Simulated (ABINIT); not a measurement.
# Quasiparticle gap of SnS2 (Berndtite-2T) in ABINIT, part 3 of 3

Wanted: ground state, empty states, screening and self-energy for SnS2 (Berndtite-2T).

ABINIT 10.8.3; PBE and many-body steps on it, plane waves. Known limits of the many-body steps: not at the basis limit; no spin-orbit coupling; coarse k mesh.

So far. Step 4 (Empty states on the mesh, 3×3×4 mesh, 155 bands): On this mesh the gap is 1.733 eV. The earlier step found 1.461 eV, so this mesh misses an edge. Step 5 (Screening, 3×3×4 mesh, 147 bands, screening to 149.7 eV): Local fields lower ε∞ by 14 %. On a Γ-centred mesh this coarse the value itself is usually too large, while a short band sum pulls it down.

The database entry behind the starting cell differs from later determinations by our own check (c about 0.5 % short), so it need not match the best structure at ambient conditions.

## Step 6: Self-energy, 3×3×4 mesh, 147 bands, screening to 149.7 eV

The self-energy is evaluated for the states that the input lists, and the levels follow from it, in one-shot runs by the linearised quasiparticle equation.

This step: G0W0 on PBE, plane waves, norm-conserving pseudopotentials.

Input file run.abi:

```
acell 3*1.0 Angstrom
rprim 
  3.639000000016 -0.000000000004 0.000000000000
  -1.819500000005 3.151466444388 0.000000000000
  0.000000000000 0.000000000000 5.868000000000
ntypat 2
znucl 50 16
natom 3
typat 1 2 2
xred 
  0.000000000000 0.000000000000 0.000000000000
  0.333333333333 0.666666666667 0.250000000000
  0.666666666667 0.333333333333 0.750000000000
pp_dirpath "pseudos"
pseudos "Sn.upf, S.upf"
ecut 38
ngkpt 3 3 4
nshiftk 1
shiftk 0 0 0
kptopt 1
chksymbreak 0
istwfk *1
occopt 1
irdwfk 1
optdriver 4
nband 147
gwcalctyp 0
ecutsigx 38
symsigma 1
nkptgw 2
kptgw 
  0.0000000000 0.0000000000 0.0000000000
  -0.3333333333 0.0000000000 0.2500000000
bdgw 
  15 19
  16 19
ecuteps 5.5
irdscr 1
ppmodel 1
indata_prefix "in"
outdata_prefix "out"
tmpdata_prefix "tmp"
```

Command:

```
$ OMP_NUM_THREADS=1 mpirun -n 8 abinit run.abi > log
```

Numbers of over 12 decimals in the logs are rounded to 6 here.

What it wrote:

```text
.Version 10.8.3 of ABINIT. v10.8.2 released Aug 2026.

 Symmetries : space group P-3 m 1 (#164); Bravais hP (primitive hexag.)
[... echo of the input left out ...]
== DATASET  1 ==================================================================
-   mpi_nproc: 8, omp_nthreads: 1 (-1 if OMP is not activated)

--- !DatasetInfo
iteration_state: {dtset: 1, }
dimensions: {natom: 3, nkpt: 10, mband: 147, nsppol: 1, nspinor: 1, nspden: 1, mpw: 5155, }
cutoff_energies: {ecut:  38.0, pawecutdg:  -1.0, }
electrons: {nelect:   3.40000000E+01, charge:   0.00000000E+00, occopt:   1.00000000E+00, tsmear:   1.00000000E-02, }

 SIGMA: Calculation of the GW corrections

 Based on a program developped by R.W. Godby, V. Olevano, G. Onida, and L. Reining.
 Incorporated in ABINIT by V. Olevano, G.-M. Rignanese, and M. Torrent.
.Using double precision arithmetic ; gwpc =  8

[... cell and pseudopotentials left out ...]
--------------------------------------------------------------------------------

 ==== K-mesh for the wavefunctions ====
 Number of points in the irreducible wedge :    10
[... list of points left out ...]
 Together with 12 symmetry operations and time-reversal symmetry
 yields    36 points in the full Brillouin Zone.

 ==== Q-mesh for screening function ====
 Number of points in the irreducible wedge :    10
[... list of points left out ...]
 Together with 12 symmetry operations and time-reversal symmetry
 yields    36 points in the full Brillouin Zone.

 vcoul_init : cutoff-mode = AUXILIARY_FUNCTION
 q-points for optical limit:   1
     1)      0.000010    0.000020    0.000030
 setmesh: FFT mesh size selected  =    36x   36x   64
          total number of points  =        82944

 Number of electrons calculated from density =   34.0000; Expected =   34.0000
 average of density, n =  0.074868
 r_s =    1.4719
 omega_plasma =   26.3939 [eV]

 === KS Band Gaps ===
  >>>> For spin  1
   Minimum direct gap =   1.9668 [eV], located at k-point      :   0.0000  0.0000  0.0000
   Fundamental gap    =   1.7326 [eV], Top of valence bands at :   0.0000  0.0000  0.0000
                                       Bottom of conduction at :  -0.3333  0.0000  0.2500
 SIGMA fundamental parameters:
 PLASMON POLE MODEL  1
 number of plane-waves for SigmaX                 5155
 number of plane-waves for SigmaC and W            287
 number of plane-waves for wavefunctions          5155
 number of bands                                   147
 number of independent spin polarizations            1
 number of spinorial components                      1
 number of k-points in IBZ                          10
 number of q-points in IBZ                          10
 number of symmetry operations                      12
 number of k-points in BZ                           36
 number of q-points in BZ                           36
 number of frequencies for dSigma/dE                 9
 frequency step for dSigma/dE [eV]                0.25
 number of omega for Sigma on real axis              0
 max omega for Sigma on real axis  [eV]           0.00
 zcut for avoiding poles [eV]                     0.10

 EPSILON^-1 parameters (SCR file):
 dimension of the eps^-1 matrix on file            287
 dimension of the eps^-1 matrix used               287
 number of plane-waves for wavefunctions          5155
 number of bands                                   147
 number of q-points in IBZ                          10
 number of frequencies                               2
 number of real frequencies                          1
 number of imag frequencies                          1

 matrix elements of self-energy operator (all in [eV])

 Perturbative Calculation

--- !SelfEnergy_ee
iteration_state: {dtset: 1, }
kpoint     : [   0.000,    0.000,    0.000, ]
spin       : 1
KS_gap     :    1.967
QP_gap     :    2.981
Delta_QP_KS:    1.014
data: !SigmaeeData |
     Band     E0 <VxcDFT>   SigX SigC(E0)      Z dSigC/dE  Sig(E)    E-E0       E
       15   4.476 -13.684 -16.146   1.890   0.776  -0.289 -14.128  -0.444   4.031
       16   4.476 -13.684 -16.146   1.890   0.776  -0.289 -14.128  -0.444   4.031
       17   4.862 -13.525 -15.648   1.554   0.781  -0.281 -13.970  -0.444   4.417
       18   6.828 -13.105  -9.127  -3.271   0.805  -0.242 -12.536   0.569   7.398
       19   8.516 -10.945  -6.271  -4.039   0.815  -0.226 -10.427   0.518   9.034

--- !SelfEnergy_ee
iteration_state: {dtset: 1, }
kpoint     : [  -0.333,    0.000,    0.250, ]
spin       : 1
KS_gap     :    2.150
QP_gap     :    3.173
Delta_QP_KS:    1.023
data: !SigmaeeData |
     Band     E0 <VxcDFT>   SigX SigC(E0)      Z dSigC/dE  Sig(E)    E-E0       E
       16   4.028 -13.011 -15.554   1.890   0.779  -0.283 -13.520  -0.509   3.518
       17   4.444 -13.515 -15.948   1.839   0.777  -0.287 -13.976  -0.462   3.982
       18   6.594 -12.705  -8.907  -3.100   0.804  -0.244 -12.144   0.561   7.155
       19   9.768 -11.195  -6.414  -4.130   0.808  -0.237 -10.669   0.526  10.294

== END DATASET(S) ==============================================================
================================================================================

 -outvars: echo values of variables after computation  --------
           etotal      0.0000000000E+00
            nband         147
             nkpt          10
          spgroup         164
 [... the other variables as echoed above ...]

 Calculation completed.
```

Wall time 15 s (8 MPI ranks of AMD EPYC 7B13 (Zen 3), shared host); peak memory 1.8 GiB.

Numbers from this step:

```
G0W0 gap on the points computed              : 2.738 eV
starting gap on the mesh                     : 1.733 eV
k of the valence top                         : 0, 0, 0
k of the conduction bottom                   : -0.3333, 0, 0.25
Z at the valence top                         : 0.781
Z at the conduction bottom                   : 0.804
least direct G0W0 gap on the computed points : 2.981 eV
```

The gap on the mesh goes from 1.73 eV to 2.74 eV, a correction of +1.01 eV. The start differs from the 1.46 eV found before because the two sample other k points.

Limits: finite bands, cutoff and mesh; no spin-orbit coupling; coarse k mesh. v1 is the top filled band, c1 the lowest empty one. The levels before and after the correction (eV, zero at the valence-band top of each column):

```
           conduction bottom  valence top
Kohn-Sham               1.73         0.00
     G0W0               2.74         0.00
```

```
                        level  energy (eV)
Kohn-Sham             Γ v3-v2       -0.386
Kohn-Sham                Γ v1        0.000
Kohn-Sham                Γ c1        1.967
Kohn-Sham                Γ c2        3.654
Kohn-Sham  (-0.333 0 0.25) v2       -0.834
Kohn-Sham  (-0.333 0 0.25) v1       -0.418
Kohn-Sham  (-0.333 0 0.25) c1        1.733
Kohn-Sham  (-0.333 0 0.25) c2        4.907
     G0W0             Γ v3-v2       -0.386
     G0W0                Γ v1        0.000
     G0W0                Γ c1        2.981
     G0W0                Γ c2        4.617
     G0W0  (-0.333 0 0.25) v2       -0.899
     G0W0  (-0.333 0 0.25) v1       -0.435
     G0W0  (-0.333 0 0.25) c1        2.738
     G0W0  (-0.333 0 0.25) c2        5.877
```

## Step 7: Where the time went

Times are wall times on 8 MPI ranks of AMD EPYC 7B13 (Zen 3), shared host, good to a factor of about two.

```
                          step   time  share  memory (GiB)
                  ground state   14 s    7 %          0.72
bands along the symmetry lines   20 s   10 %          0.71
      empty states on the mesh  2 min   58 %            12
                     screening   35 s   17 %           2.0
                   self-energy   15 s    7 %           1.8
```

## Step 8: Results

```
PBE gap                              : 1.42 eV, indirect
G0W0 gap on the mesh                 : 2.74 eV
G0W0 gap over the zone (rigid shift) : 2.42 eV
GW settings                          : 3×3×4 mesh, 147 bands, screening to 149.7 eV, Godby-Needs plasmon pole
known limits                         : not at the basis limit; no spin-orbit coupling; coarse k mesh
```

**Reading.** G0W0 moves the gap on the mesh from 1.73 eV to 2.74 eV (+1.01 eV), with Z of 0.78 and 0.80 at the edges. The mesh misses the band edges by 0.31 eV in all; a rigid shift gives 2.42 eV for the zone. Local fields lower the RPA ε∞ on this mesh from 12.62 to 10.85; a Γ-centred mesh this coarse tends to raise both, most where the direct gap is narrow, while a short band sum lowers them. Only 2 of the mesh's irreducible points were corrected, so a valley elsewhere could overtake. The dearest step here is «empty states on the mesh». Bands and cutoff are finite, so the gap is not at the basis limit. The miss can reach some tenths of an eV and take either sign; the mesh is an error of its own. In the G0W0 run levels were corrected at 2 k points alone, so a gap called «on the mesh» is the least over those, and an edge elsewhere would be missed. A denser mesh or path gives a starting gap of 1.42 eV: the GW mesh misses a band edge, so its gaps are not the fundamental one. The 3×3×4 mesh is coarse for this cell, which bears on the long-range parts of exchange and screening. The many-body steps are scalar-relativistic: spin-orbit coupling is not in them.

[Paths, hosts, dates, memory and timing lines, banners, echoed tables and standing remarks are left out of the program output.]

[Logs are printed without paths, hosts, clocks, repeated set-up lines and the standing remarks that a program may print on its own settings, such as how far it seeks lower states.]

[Runs of the session that timed out or met a known fault of the program may be left out.]

[Hosts, paths, dates, database ids (printed as entryN), source tags and the programs' standing remarks are cut or masked in the printed files.]

[G0W0 gaps are taken among the corrected bands and points alone; a level outside them can change the order at an edge.]

[Where the unnamed code stands beside ABINIT at settings called matched, ABINIT's density can come from a denser mesh and the files from another edition; pairs whose starting gaps differed by over 0.03 eV were left out, so agreement reads better than it is.]
